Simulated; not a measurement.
# Bands by layer and vacuum level of monolayer GeS, part 2 of 3

Aim: the bands that angle-resolved photoemission would see on monolayer GeS, and the vacuum level.

DFT, PBEsol, plane-wave PAW, default files, scalar-relativistic (the session's first sound run).

So far, gap on the k-mesh (eV): step 2 (the crystal that the slab is cut from) 1.05.

## (4) Bands by layer

The main run: bands along the zone's path, the projected DOS and the planar potential.

input.yaml reads:

```yaml
crystal:
  lattice:
    - [3.646, 0.0, 0.0]
    - [0.0, 4.299, 0.0]
    - [0.0, 0.0, 17.6810398]
  atoms:
    - { symbol: Ge, position: [0.75, 0.6216354014, 0.5710477934] }
    - { symbol: S, position: [0.25, 1.0037645986, 0.5606414983] }
    - { symbol: S, position: [0.75, 0.5037645986, 0.4393585017] }
    - { symbol: Ge, position: [0.25, 0.1216354014, 0.4289522066] }
kpoints:
  mp_grid: { grid: [8, 6, 1] }
scf:
  occupations: { method: fermi_dirac, width: 0.02 }
  n_extra_bands: 8
hamiltonian:
  xc: pbesol
  pseudopotentials: { kind: paw }
output:
  forces: true
  write_potential: true
  volumetric_format: []
  efg: { contact_densities: true }
  dos:
    projected: true
    de: 0.05
    e_range: [-30, 12]
    method: { smearing: { sigma: 0.12, scheme: gaussian } }
  eigenstates:
    kpoints:
      - [0.5, 0.0, 0.0]
      - [0.45833333, 0.0, 0.0]
      - [0.41666667, 0.0, 0.0]
      - [0.375, 0.0, 0.0]
      - [0.33333333, 0.0, 0.0]
      - [0.29166667, 0.0, 0.0]
      # [... 40 more points ...]
      - [0.5, 0.08333333, 0.0]
      - [0.5, 0.04166667, 0.0]
    e_range: [-8.0, 6.0]
    unfold:
      supercell_matrix: [[1, 0, 0], [0, 1, 0], [0, 0, 1]]
      layers:
        axis: 3
        edges: [0.202721, 0.431554, 0.466065, 0.533935, 0.568446, 0.797279]
```

The run is started by

```bash
> dft run input.yaml --threads 4 --pin off --max-ram 10240MiB --backend cpu --events-out ev --progress --plain --runs-dir out
```

Numbers of over 12 decimals in the logs are rounded to 6 here.

What it wrote:

```text
[...]
Crystal: 4 atoms, lattice volume = 277.135 Å³
Basis set: ecut = 420 eV, 5425 PW (Γ), exchange–correlation on 50×60×240 points (8 copies of the dense FFT grid, shifted against one another)
Bands: 28, of which v1, the nominal top of the filled ones, is band 20 counted from 1 (19 counted from 0)
Symmetry: 4 space group operations
[...]
k-points: 20 of 48 (time reversal used)
[...]
SCF iter   1: F=—  HF=-10277.664068 eV  |F-HF|=—  |Δ(HF+E_count)|=         —  Δρ=2.63e-3  dr2=3.55e-2  ethr=1.77e-3  ⟨swp⟩=7.0  Hψ=2850  notcnv=0
[...]
SCF iter   7: F=-10277.656189 eV  HF=-10277.656189 eV  |F-HF|=8.30e-9  |Δ(HF+E_count)|=   4.60e-7  Δρ=2.43e-6  dr2=2.68e-8  ethr=2.50e-10  ⟨swp⟩=16.5  Hψ=4360  notcnv=0
SCF 1 converged in 7 iterations: F = -10277.656189 eV  dr2 = 2.68e-8
[...]
SCF converged after 7 iterations
Free energy (F): -10277.656189 eV
[...]
Internal energy: -10277.656189 eV  (E = F + TS)
E sigma→0 (E₀):  -10277.656189 eV
Fermi energy:    -0.592564 eV
[...]
--- Forces (eV/Å), atoms counted from 1 ---
  atom   1  Ge     0.00000000    -0.00635825     0.00248010
  atom   2  S      0.00000000     0.00637197     0.03708690
  atom   3  S      0.00000000     0.00637197    -0.03708690
  atom   4  Ge     0.00000000    -0.00635825    -0.00248010
  max |Σ_I F_I| component: 2.74e-5 eV/Å
[...]
atom   1  Ge V_zz =    -9.021416   η = 0.0179   by run symmetry: allowed
            electrostatic potential = -4311.055008 V   contact ρ = 209894.510541 e/Å³
  atom   2  S  V_zz =    -5.670712   η = 0.1514   by run symmetry: allowed
            electrostatic potential = -1623.968510 V   contact ρ = 19703.423692 e/Å³
  atom   3  S  V_zz =    -5.670712   η = 0.1514   by run symmetry: allowed
            electrostatic potential = -1623.968510 V   contact ρ = 19703.423692 e/Å³
  atom   4  Ge V_zz =    -9.021416   η = 0.0179   by run symmetry: allowed
            electrostatic potential = -4311.055008 V   contact ρ = 209894.510541 e/Å³
--- Band table (eV; the first three rows and the last of 20) ---
  k-point 0: bands = [... 16 lower, -4.4481, -3.0777, -2.9606, -1.4298, 0.3990, 1.4489, 2.2709, 3.1075, ... 4 higher]
  k-point 1: bands = [... 16 lower, -4.3064, -2.9639, -2.3837, -1.7896, 0.6730, 1.6605, 1.6694, 2.6850, ... 4 higher]
  k-point 2: bands = [... 16 lower, -3.7208, -3.0742, -2.3172, -1.3527, 0.6616, 1.2719, 1.8232, 2.1020, ... 4 higher]
  k-point 19: bands = [... 16 lower, -5.1514, -5.1514, -2.7056, -2.7056, 2.2599, 2.2599, 3.5370, 3.5370, ... 4 higher]
```

The job ended after 12 s (4 threads of Arm Neoverse V1, shared host; peak memory 0.67 GiB; 47 s of CPU time).

Numbers from this step:

- free energy: -10277.6562 eV
- Fermi energy: -0.5926 eV
- gap on the k-mesh: 1.520 eV
- share of occupied states in no projected shell: 0.0041 of the occupied states in the window
- ionisation potential, upper face: 4.917 eV
- upper vacuum level less the lowest empty level (Kohn–Sham affinity): 3.479 eV
- ionisation potential, lower face: 4.917 eV
- gap on the path: 1.438 eV

A(k,E), total over k along the path and E. Zero: valence-band maximum.

Ten even steps from '_' (0.02 eV⁻¹) to '@' (3.71 eV⁻¹), each cell a mean:
```
++::--::++++------::----::==%%@@##**====++++++======**@@##**
::++==++::====::--==--==**##****==--**++------==++==..--++::
++++##--::::::----==++--====--::==++::__________..==--..==**
++++--====........::--++==--++**++..______________..==--::==
**--::--::----------::..::--::....__________________..++****
..::::________....____________________________________......
____________________________________________________________
____________......______..::......__________________________
____....------------::--::::==++**--________________________
--==++==::....__..::++==::----::::====..________......--==--
==--::::----::::::==--::::::..____..--**++++++++++****++====
......::::--==**++==----====--::..__....::::::::::..........
**++==----::..........::==**####==--::..____________..::++**
----==::..........::==**====**##%%++++++::______..::++**==--
**++----======--==++==::----....==--..::++::..::==++----++**
..::++**++========------..________==::__::++****==::==++--..
______..----====--::..____________..++::..::==--==**==..____
__________..::--::__________________..++******++==::________
________..::::..::::____________________......______________
________::..______..::______________________________________
______::..__________..::____________________________________
____::..______________..::__________________________________
```
Columns: k along the path (Å⁻¹) from 0 to 3.18 (not evenly spaced); rows upwards: E (eV) from -6.94 to 4.00.

A(k,E), top over k along the path and E. Zero: valence-band maximum.

Ten even steps from '0' (0.01 eV⁻¹) to '9' (1.04 eV⁻¹), each cell a mean:
```
523243332222248976445555346976
254423322334566543553334531342
557322122343443235200000132135
453441111235425641000000013213
532223333321232100000000001456
121000111000000000000000000011
000000000000000000000000000000
000001111000121010000000000000
001233333323223453000000000000
346521101255322114411111112343
432233212322211001466666676544
111112455322332100123332221111
543222111011355543210000001245
222211111124336775551000025532
443222222332331132124211452244
124443333333100003201455312421
000133444210000000321233343000
000001232000000000034444310000
000002212200000000001100000000
000021000120000000000000000000
000210000012000000000000000000
002100000001200000000000000000
```
Columns: k along the path (Å⁻¹) from 0 to 3.18 (not evenly spaced); rows upwards: E (eV) from -6.94 to 4.00.

A(k,E), middle over k along the path and E. Zero: valence-band maximum.

Ten even steps from '0' (0.00 eV⁻¹) to '9' (0.77 eV⁻¹), each cell a mean:
```
311154322233235644345555444644
132424423434444323543334641231
335322244453321135200000143024
342341111125323341000000015312
322312222211221100000000001554
111000000000000000000000000111
000000000000000000000000000000
000000111000121110000000000000
001123323321225652000000000000
344321000133233213200000011233
432111111212221100244454444334
111111222222333210112222111111
753211100012577754310000001357
445311112257557996762000025654
875455444553442144125211453378
247765555443200004312455325742
001244444310000001521234575100
000001232000000000156666421000
000002212100000000011111000000
000010000110000000000000000000
000100000011000000000000000000
001000000001100000000000000000
```
Columns: k along the path (Å⁻¹) from 0 to 3.18 (not evenly spaced); rows upwards: E (eV) from -6.94 to 4.00.

Peaks of A(k,E) at the labelled points: for each region the eleven nearest the zero at most, each over 6 % of that point's highest, and the highest may be left out; weight and spread sum the levels within three half widths or 0.3 eV, so near peaks share levels. Peaks of the spectral function, the first 40 of 72 rows:

```
point  weight on  E (eV)  A (1/eV)  weight near the peak  rms spread of levels (eV)
    X      total   -3.26     3.352                     2                          0
    X      total    -2.3     3.402                     2                          0
    X      total      -1     3.312                     2                          0
    X      total    1.82     3.425                     2                          0
    X      total    2.62     3.471                     2                          0
    X      total    3.86     3.299                     2                          0
    X        top   -3.26     0.701                 0.416                          0
    X        top    -2.3     0.749                 0.438                          0
    X        top      -1     0.916                 0.557                          0
    X        top    1.82     0.925                 0.542                          0
    X        top    2.62     0.877                 0.501                          0
    X        top    3.86     0.991                 0.604                          0
    X     middle   -3.26      0.95                 0.573                          0
    X     middle    -2.3     0.809                 0.475                          0
    X     middle      -1     0.642                 0.385                          0
    X     middle    1.82     0.453                 0.261                          0
    X     middle    2.62     0.509                 0.295                          0
    X     middle    3.86     0.464                 0.281                          0
    Γ      total   -4.88      1.83                     1                          0
    Γ      total   -4.26     2.015                     2                      0.265
    Γ      total   -3.74     2.021                     2                      0.265
    Γ      total    -3.1     1.877                     1                          0
    Γ      total   -1.66     3.033                     2                      0.059
    Γ      total   -0.08     1.702                     1                          0
    Γ      total    1.76     1.731                     1                          0
    Γ      total     2.8     1.824                     1                          0
    Γ      total    3.62     1.924                     1                          0
    Γ        top   -4.88     0.507                 0.278                          0
    Γ        top   -4.26     0.594                 0.499                      0.255
    Γ        top   -3.74     0.404                 0.499                      0.255
    Γ        top    -3.1     0.337                  0.17                          0
    Γ        top   -1.68     0.747                 0.492                      0.058
    Γ        top   -0.08     0.564                 0.337                          0
    Γ        top    1.76     0.556                 0.329                          0
    Γ        top     2.8     0.364                  0.19                          0
    Γ        top    3.62     0.466                 0.243                          0
    Γ     middle   -4.88     0.372                 0.203                          0
    Γ     middle   -4.26     0.403                  0.45                      0.262
    Γ     middle   -3.74     0.494                  0.45                      0.262
    Γ     middle    -3.1     0.418                 0.226                          0
```

The DOS has structure finer than the step of the table below, so its rows give means over 1 eV, whole bins alone (the curve runs from -26.1 to 5.24 eV). Peaks (eV: height): total -24.2: 77.5; S 3p -3.8: 2.72, -2.6: 3.73, -2.2: 2.53, -0.5: 2.08; Ge 4p 2.8: 2.63, 3.6: 3.07, 4.2: 2.28, 4.8: 2.47; Ge 4s -8.0: 2.60, -7.0: 0.794, -5.8: 0.359, -1.0: 0.821; S 3s -13.7: 1.09, -13.2: 1.35, -12.4: 3.57.

DOS against E, zero at the valence-band maximum; means over each step; values in states/eV/cell:

```
E (eV)    total     S 3p    Ge 4p    Ge 4s     S 3s    Ge 3d
   -25  0.00408        0        0        0        0  0.00408
   -24     20.0  0.00766  0.00112   8.0e-5  0.00523     20.0
   -23        0        0        0        0        0        0
   -22        0        0        0        0        0        0
   -21        0        0        0        0        0        0
   -20        0        0        0        0        0        0
   -19        0        0        0        0        0        0
   -18        0        0        0        0        0        0
   -17        0        0        0        0        0        0
   -16        0        0        0        0        0        0
   -15  0.00102   1.7e-5   8.8e-5   2.9e-4   6.2e-4        0
   -14    0.854   0.0257    0.131    0.183    0.513   3.2e-4
   -13     1.81   0.0410    0.303    0.180     1.28  0.00258
   -12     1.34   0.0108    0.188   0.0563     1.08  0.00275
   -11        0        0        0        0        0        0
   -10        0        0        0        0        0        0
    -9  0.00643  0.00225   7.6e-5  0.00405   3.2e-5        0
    -8     2.46    0.773   0.0860     1.45    0.141   6.1e-4
    -7    0.913    0.288   0.0367    0.442    0.141   3.7e-4
    -6    0.491    0.150   0.0210    0.212    0.107   1.7e-4
    -5    0.787    0.416    0.233   0.0850   0.0456   3.3e-4
    -4     2.64     1.64    0.793    0.143   0.0392  0.00168
    -3     2.74     1.87    0.703   0.0914   0.0482  0.00174
    -2     2.19     1.68    0.391   0.0692   0.0245  0.00145
    -1     2.75     1.37    0.753    0.552   0.0273   5.6e-4
     0     1.01    0.578    0.214    0.193   0.0127   3.1e-4
     1   0.0365  0.00430   0.0256   3.4e-4  0.00439        0
     2     1.67    0.235     1.15   0.0475    0.144   2.0e-4
     3     3.23    0.615     2.02   0.0913    0.178   4.0e-4
     4     3.36    0.803     2.04   0.0615   0.0853   3.9e-4
```

Simulated valence spectra by photon energy, shown to 13 eV, since a deeper line would dwarf them at some energies; the 100 % can be that line's tail at the edge; this run's widths, added to any smearing of the DOS itself: Gaussian 0.15 eV, Lorentzian 0.1 eV. Table of intensity by binding energy, zero at the valence-band maximum; values in % of the maximum within 13 eV:

```
binding energy (eV)  21.2 eV  150 eV  1486.7 eV  5414.7 eV  8047.8 eV
               -1.0    0.676   0.887      0.432      0.347      0.342
               -0.5     1.39    1.66      0.857      0.720      0.719
                0.0     13.6    15.2       7.85       6.84       6.93
                0.5     60.8    63.4       37.8       34.3       34.6
                1.0     61.4    63.1       40.2       37.8       38.5
                1.5     42.8    43.3       24.0       20.2       20.0
                2.0     60.6    63.0       23.0       11.4       9.36
                2.5     92.5    92.6       37.7       21.0       17.8
                3.0     49.5    47.8       21.0       12.3       10.6
                3.5     74.5    71.5       32.3       19.5       16.9
                4.0     53.5    51.6       25.8       17.9       16.4
                4.5     38.9    37.0       18.9       13.1       12.0
                5.0     17.1    18.4       10.9       9.04       8.76
                5.5     2.85    4.80       3.64       3.95       4.13
                6.0     5.74    12.3       10.8       12.9       13.7
                6.5     3.22    7.14       6.25       7.53       8.07
                7.0     13.9    28.9       26.2       32.3       34.9
                7.5     14.6    29.7       28.4       37.0       40.6
                8.0     33.8    66.8       64.4       86.7       95.8
                8.5     3.71    7.48       6.75       9.01       9.97
                9.0    0.570    1.59       1.12       1.31       1.42
                9.5    0.305    1.16      0.697      0.726      0.763
               10.0    0.206    1.07      0.605      0.577      0.591
               10.5    0.154    1.13      0.654      0.598      0.598
               11.0    0.123    1.37      0.883      0.808      0.796
               11.5        -    2.13       1.69       1.60       1.57
               12.0        -    13.6       14.3       14.0       13.6
               12.5        -    85.2       93.5       93.8       91.6
```

Maxima picked by a test of local sharpness, so broad peaks and shoulders can be missing; peaks within 0.45 eV of a curve's cut are left out. Valence peaks, by row, the first 40 of 68 rows:

```
photon energy (eV)  binding energy (eV)  height (% of the maximum within 13 eV)  main shell  its share (%)
              21.2                 7.94                                   35.37        S 3p          92.73
              21.2                 6.94                                   14.17        S 3p          89.76
              21.2                 6.29                                   5.677        S 3p          93.33
              21.2                 5.84                                    7.98        S 3p          86.46
              21.2                 4.34                                   47.81        S 3p          72.68
              21.2                 3.74                                   91.65        S 3p           76.1
              21.2                 3.29                                   72.86        S 3p          76.84
              21.2                 2.59                                     100        S 3p          82.36
              21.2                 2.14                                   74.05        S 3p          87.79
              21.2                 1.34                                   55.22        S 3p          72.64
              21.2               0.9899                                   63.35        S 3p          71.69
              21.2               0.4899                                   62.71        S 3p          75.22
               150                24.14                                   17710       Ge 3d          99.99
               150                13.69                                   30.47        S 3s          75.67
               150                13.19                                   38.79        S 3s          79.51
               150                12.39                                   91.36        S 3s             89
               150                 7.94                                   69.94        S 3p          51.19
               150                 6.99                                   29.34        S 3p          47.62
               150                 4.34                                   45.43        S 3p           83.5
               150                 3.74                                   87.73        S 3p          86.79
               150                 3.29                                   70.49        S 3p          86.71
               150                 2.59                                     100        S 3p          89.92
               150                 2.14                                   76.25        S 3p          93.08
               150                 1.34                                   55.76        S 3p          78.54
               150               0.9899                                   65.11        S 3p          76.16
               150               0.4399                                   65.66        S 3p          79.18
              1487                24.14                                    3615       Ge 3d          99.98
              1487                14.09                                    24.3        S 3s          70.58
              1487                13.69                                   34.46        S 3s          72.88
              1487                13.19                                   43.22        S 3s          77.73
              1487                12.39                                     100        S 3s          88.57
              1487                 7.94                                   67.47       Ge 4s           73.2
              1487                 6.99                                   26.63       Ge 4s          55.98
              1487                 3.79                                   41.04        S 3p          52.33
              1487                 3.29                                   32.37        S 3p          53.96
              1487                 2.59                                   41.34        S 3p          62.16
              1487                 2.19                                   27.97        S 3p          71.97
              1487                 1.34                                   33.83        S 3p          36.99
              1487               0.9899                                   41.57       Ge 4s          37.27
              1487               0.4899                                   38.86        S 3p          37.88
```

[end of part 2 of 3]

[Logs are printed without paths, hosts, clocks, repeated set-up lines and the standing remarks that a program may print on its own settings, such as how far it seeks lower states.]

[Hosts, paths, dates, database ids (printed as entryN), source tags and the programs' standing remarks are cut or masked in the printed files.]

[Maps of the electrostatic potential energy from the program leave out the sawtooth potential of an applied field or a dipole correction, so their vacuum need not be flat; work functions include it.]
